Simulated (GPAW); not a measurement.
# LiBr: optical spectrum from first principles, part 2 of 2

Wanted: where LiBr starts to absorb, how strongly, and its refractive index.

GPAW 26.7.0; DFT, PBE, plane-wave PAW (GPAW data sets), scalar-relativistic, RPA, optical limit.

So far. Step 2 (Ground state): There is a gap, 4.94 eV on this mesh (points off the mesh can give less), so no carriers' term is needed.

## Step 4: Dielectric function, RPA

Transitions between filled and empty bands, summed over the zone, give the optical response, so mesh, band count and broadening shape it.

The induced potential is part of this response.

This step: DFT, PBE, plane-wave PAW (GPAW data sets), scalar-relativistic, RPA, optical limit (GPAW 26.7.0).

df.py

```python
from gpaw.response.df import DielectricFunction

df = DielectricFunction('full.gpw', frequencies={'type': 'nonlinear', 'domega0': 0.03, 'omega2': 8},
                        ecut=60,
                        eta=0.15,
                        nbands=26,
                        txt='df.txt')
for direction in ['x']:
    df.get_dielectric_function(xc='RPA', direction=direction, filename=f'df_{direction}.csv')
```

Run with:

```
$ OMP_NUM_THREADS=1 python df.py
```

Numbers of over 12 decimals in the logs are rounded to 6 here.

The log of the run:

```text
Using integrator: PointIntegrator
NonLinearFrequencyDescriptor(from 0.000 to 51.418 eV, 469 points)
Nonperiodic BCs:  [False False False]
Using integrator: PointIntegrator
NonLinearFrequencyDescriptor(from 0.000 to 51.418 eV, 469 points)
Nonperiodic BCs:  [False False False]

Calculating chi0 body with:
    Ground state adapter containing:
    Number of spins: 1
    Number of kpoints: 1331
    Number of irreducible kpoints: 56
    Number of completely occupied states: 4
    Number of partially occupied states: 4

    Linear response parametrization:
    q_c: [0.0, 0.0, 0.0]
    Number of frequency points: 469
    Planewave cutoff: 60.0
    Number of bands: 26
    Number of planewaves: 59
    Broadening (eta): 0.15

Integrating chi0 body.

Symmetries of q_c:
    Direct symmetries (Uq -> q): 48
    Indirect symmetries (TUq -> q): 0
In total 48 allowed symmetries.

56 groups of equivalent kpoints. 95.792637% reduction.

Integral kind: spectral function

Calculating chi0 optical extensions with:
    Ground state adapter containing:
    Number of spins: 1
    Number of kpoints: 1331
    Number of irreducible kpoints: 56
    Number of completely occupied states: 4
    Number of partially occupied states: 4

    Linear response parametrization:
    Number of frequency points: 469
    Planewave cutoff: 60.0
    Number of bands: 26
    Number of planewaves: 59
    Broadening (eta): 0.15
Integrating chi0 head and wings.

Symmetries of q_c:
    Direct symmetries (Uq -> q): 48
    Indirect symmetries (TUq -> q): 0
In total 48 allowed symmetries.

56 groups of equivalent kpoints. 95.792637% reduction.

Integral kind: spectral function wings
```

It took 6.2 s on 1 thread of Arm Neoverse V1, shared host; peak memory 0.24 GiB.

Read-outs, printed or worked out from the files:

- electronic dielectric constant ε∞, mean over x, y and z (by symmetry where fewer were run): 3.119
- main peak of Im epsilon, first axis: 7.810 eV

Some rows of df_x.csv (energy; Re and Im without local fields; Re and Im with them):

```text
0.000000, 3.708700, 0.000000, 3.119144, 0.000000
0.555532, 3.721235, 0.006819, 3.128436, 0.005055
1.143969, 3.762846, 0.014573, 3.159284, 0.010805
1.768324, 3.842654, 0.024165, 3.218473, 0.017928
2.431988, 3.976833, 0.037301, 3.318078, 0.027710
3.138794, 4.196583, 0.057819, 3.481555, 0.043088
3.893091, 4.572474, 0.097107, 3.762683, 0.072970
4.699832, 5.333743, 0.229681, 4.341887, 0.179321
5.564682, 6.726528, 1.221093, 5.346589, 0.980200
6.494155, 6.144752, 4.720041, 4.859821, 3.716197
7.495775, 5.642454, 7.409111, 4.350064, 4.758894
8.578281, 3.539998, 6.974327, 2.447587, 3.400572
9.751884, -1.405259, 5.759855, 1.020814, 3.910668
11.028587, -2.078993, 3.077221, 0.098911, 3.396482
12.422601, -1.095686, 1.153475, -0.861631, 1.639508
13.950874, -0.363982, 0.664903, -0.247124, 0.679547
15.633783, 0.078247, 0.688679, 0.245068, 0.557823
17.496047, 0.063427, 0.614787, 0.371860, 0.585572
19.567954, 0.041638, 0.570034, 0.593761, 0.645339
```

The Im ε, E ∥ x has structure finer than the step of the table below, so its rows give means over 0.5 eV, whole bins alone (the curve runs from 0 to 21.9 eV). Peaks (eV: height): 7.04: 4.56, 7.79: 6.09, 8.89: 4.19.

Values under the direct gap are tails of Lorentzian lines. Table of Im ε, E ∥ x by photon energy; means over each step:

```csv
photon energy (eV),"Im ε, E ∥ x"
0.5,0.00455
1.0,0.00936
1.5,0.0147
2.0,0.0211
2.5,0.0290
3.0,0.0397
3.5,0.0551
4.0,0.0805
4.5,0.137
5.0,0.372
5.5,0.924
6.0,2.26
6.5,3.60
7.0,3.83
7.5,4.70
8.0,4.22
8.5,3.20
9.0,3.94
9.5,3.53
10.0,3.49
10.5,3.13
11.0,3.29
11.5,2.74
12.0,2.64
12.5,1.66
13.0,1.22
13.5,0.903
14.0,0.704
14.5,0.687
15.0,0.706
15.5,0.550
16.0,0.566
16.5,0.558
17.0,0.527
17.5,0.544
18.0,0.436
18.5,0.486
19.0,0.581
19.5,0.632
20.0,0.642
20.5,0.570
21.0,0.473
21.5,0.392
```

Re ε, E ∥ x against photon energy:

```csv
photon energy (eV),"Re ε, E ∥ x"
0,3.12
1,3.15
2,3.25
3,3.44
4,3.82
5,4.67
6,5.87
7,4.30
8,-0.0740
9,1.30
10,0.402
11,0.157
12,-0.689
13,-0.879
14,-0.205
15,0.0913
16,0.312
17,0.425
18,0.485
19,0.570
20,0.422
21,0.376
```

Values under the direct gap are tails of Lorentzian lines. The loss function −Im 1/ε at q → 0, E ∥ x by energy loss; read off at these points:

energy loss (eV), loss function −Im 1/ε at q → 0, E ∥ x and a bar:
```
     0.00       0.00 
     0.50       0.00 
     1.00       0.00 
     1.50       0.00 
     2.00       0.00 
     2.50       0.00 
     3.00       0.00 
     3.50       0.00 
     4.00       0.01 
     4.50       0.01 
     5.00       0.02 
     5.50       0.03 #
     6.00       0.06 #
     6.50       0.10 ##
     7.00       0.12 ##
     7.50       0.11 ##
     8.00       0.25 ####
     8.15       0.35 ######
     8.50       0.20 ###
     9.00       0.22 ####
     9.50       0.26 ####
    10.00       0.28 #####
    10.50       0.31 #####
    11.00       0.30 #####
    11.50       0.37 ######
    12.00       0.33 #####
    12.50       0.49 ########
    13.00       0.53 #########
    13.50       0.97 ################
    14.00       1.36 #######################
    14.40       1.50 #########################
    14.50       1.43 ########################
    15.00       1.34 ######################
    15.44       1.80 ##############################
    15.50       1.69 ############################
    16.00       1.36 #######################
    16.50       1.30 ######################
    17.00       1.16 ###################
    17.50       1.22 ####################
    17.61       1.34 ######################
    18.00       1.02 #################
    18.50       0.77 #############
    19.00       0.88 ###############
    19.50       0.83 ##############
    20.00       1.09 ##################
    20.50       1.15 ###################
    21.00       1.29 ######################
    21.08       1.33 ######################
    21.50       1.26 #####################
```

Refractive index n and extinction k against photon energy:

```
photon energy (eV)      n        k
               0.0   1.77        0
               0.5   1.77  0.00128
               1.0   1.77  0.00263
               1.5   1.79  0.00411
               2.0   1.80  0.00583
               2.5   1.83  0.00792
               3.0   1.86   0.0106
               3.5   1.90   0.0144
               4.0   1.95   0.0204
               4.5   2.04   0.0323
               5.0   2.16   0.0789
               5.5   2.30    0.191
               6.0   2.46    0.452
               6.5   2.34    0.798
               7.0   2.29    0.961
               7.5   2.32     1.03
               8.0   1.41     1.44
               8.5   1.79    0.897
               9.0   1.67     1.21
               9.5   1.56     1.10
              10.0   1.40     1.24
              10.5   1.37     1.12
              11.0   1.33     1.27
              11.5   1.13     1.19
              12.0   1.07     1.35
              12.5  0.725     1.15
              13.0  0.572     1.10
              13.5  0.584    0.799
              14.0  0.499    0.673
              14.5  0.611    0.568
              15.0  0.645    0.570
              15.5  0.610    0.428
              16.0  0.692    0.408
              16.5  0.706    0.401
              17.0  0.738    0.346
              17.5  0.729    0.400
              18.0  0.755    0.290
              18.5  0.842    0.286
              19.0  0.834    0.354
              19.5  0.857    0.366
              20.0  0.769    0.412
              20.5  0.749    0.391
              21.0  0.701    0.341
              21.5  0.689    0.279
```

The Im ε, E ∥ x has structure finer than the step of the table below, so its rows give means over 0.5 eV, whole bins alone (the curve runs from 0 to 21.9 eV). Peaks (eV: height): without local fields 7.04: 6.00, 7.73: 8.33, 8.83: 7.90; with local fields 7.04: 4.56, 7.79: 6.09, 8.89: 4.19.

Values under the direct gap are tails of Lorentzian lines. The Im ε, E ∥ x by photon energy; means over each step:

| photon energy (eV) | without local fields | with local fields |
| --- | --- | --- |
| 0.5 | 0.00614 | 0.00455 |
| 1.0 | 0.0126 | 0.00936 |
| 1.5 | 0.0199 | 0.0147 |
| 2.0 | 0.0284 | 0.0211 |
| 2.5 | 0.0391 | 0.0290 |
| 3.0 | 0.0532 | 0.0397 |
| 3.5 | 0.0737 | 0.0551 |
| 4.0 | 0.107 | 0.0805 |
| 4.5 | 0.178 | 0.137 |
| 5.0 | 0.460 | 0.372 |
| 5.5 | 1.15 | 0.924 |
| 6.0 | 2.92 | 2.26 |
| 6.5 | 4.53 | 3.60 |
| 7.0 | 5.08 | 3.83 |
| 7.5 | 7.03 | 4.70 |
| 8.0 | 5.42 | 4.22 |
| 8.5 | 6.28 | 3.20 |
| 9.0 | 7.20 | 3.94 |
| 9.5 | 5.93 | 3.53 |
| 10.0 | 4.66 | 3.49 |
| 10.5 | 3.98 | 3.13 |
| 11.0 | 3.08 | 3.29 |
| 11.5 | 2.21 | 2.74 |
| 12.0 | 1.76 | 2.64 |
| 12.5 | 1.15 | 1.66 |
| 13.0 | 0.922 | 1.22 |
| 13.5 | 0.839 | 0.903 |
| 14.0 | 0.693 | 0.704 |
| 14.5 | 0.751 | 0.687 |
| 15.0 | 0.752 | 0.706 |
| 15.5 | 0.634 | 0.550 |
| 16.0 | 0.696 | 0.566 |
| 16.5 | 0.676 | 0.558 |
| 17.0 | 0.679 | 0.527 |
| 17.5 | 0.608 | 0.544 |
| 18.0 | 0.573 | 0.436 |
| 18.5 | 0.710 | 0.486 |
| 19.0 | 0.636 | 0.581 |
| 19.5 | 0.571 | 0.632 |
| 20.0 | 0.393 | 0.642 |
| 20.5 | 0.328 | 0.570 |
| 21.0 | 0.273 | 0.473 |
| 21.5 | 0.234 | 0.392 |

From ε follow the optical constants at some laser and lamp lines:

```
wavelength (nm)     n      k  R (%)     1/α
           1550  1.77  0.002    7.8   59 µm
            800  1.79  0.004    8.0   15 µm
            633  1.80  0.006    8.2  8.9 µm
            532  1.82  0.007    8.4  5.9 µm
            450  1.84  0.009    8.7  3.9 µm
            248  2.16  0.079   13.6  250 nm
            193  2.36  0.752   20.4   20 nm
```

Below the direct gap, k and the depth come from the tails of the Lorentzian lines, not from transitions.

Rows near the edge hang on the gap, which this functional as a rule makes too small, and phonon-assisted absorption is left out.

## Step 5: Outcome

| Item | Value |
| --- | --- |
| electronic dielectric constant ε∞, mean over x, y and z (by symmetry where fewer were run) (RPA) | 3.12 |
| main peak of Im epsilon, first axis | 7.81 eV |

At this level (PBE, RPA) LiBr has ε∞ = 3.12 and n = 1.77 at 1550 nm, and Im ε peaks at 7.8 eV. On the mesh the gap is 4.93 eV and the least direct gap 4.94 eV. Local fields change the static value along x from 3.71 to 3.12 (-16 %). Distinct maxima of Im ε, read by a parabola through the highest points, lie at 7.04 eV (4.6), 7.81 eV (6.1), 8.90 eV (4.2) and 9.77 eV (3.9). Excitons and phonon-assisted transitions are missing; PBE gaps are as a rule too small, which pulls the onset down and ε∞ up. The sum runs over mesh points, so small or evenly spaced maxima can still be ripples of the mesh.

[Machine, clock and banner lines and Python warnings are left out of the logs.]

[Logs are printed without paths, hosts, clocks, repeated set-up lines and the standing remarks that a program may print on its own settings, such as how far it seeks lower states.]

[Hosts, paths, dates, database ids (printed as entryN), source tags and the programs' standing remarks are cut or masked in the printed files.]
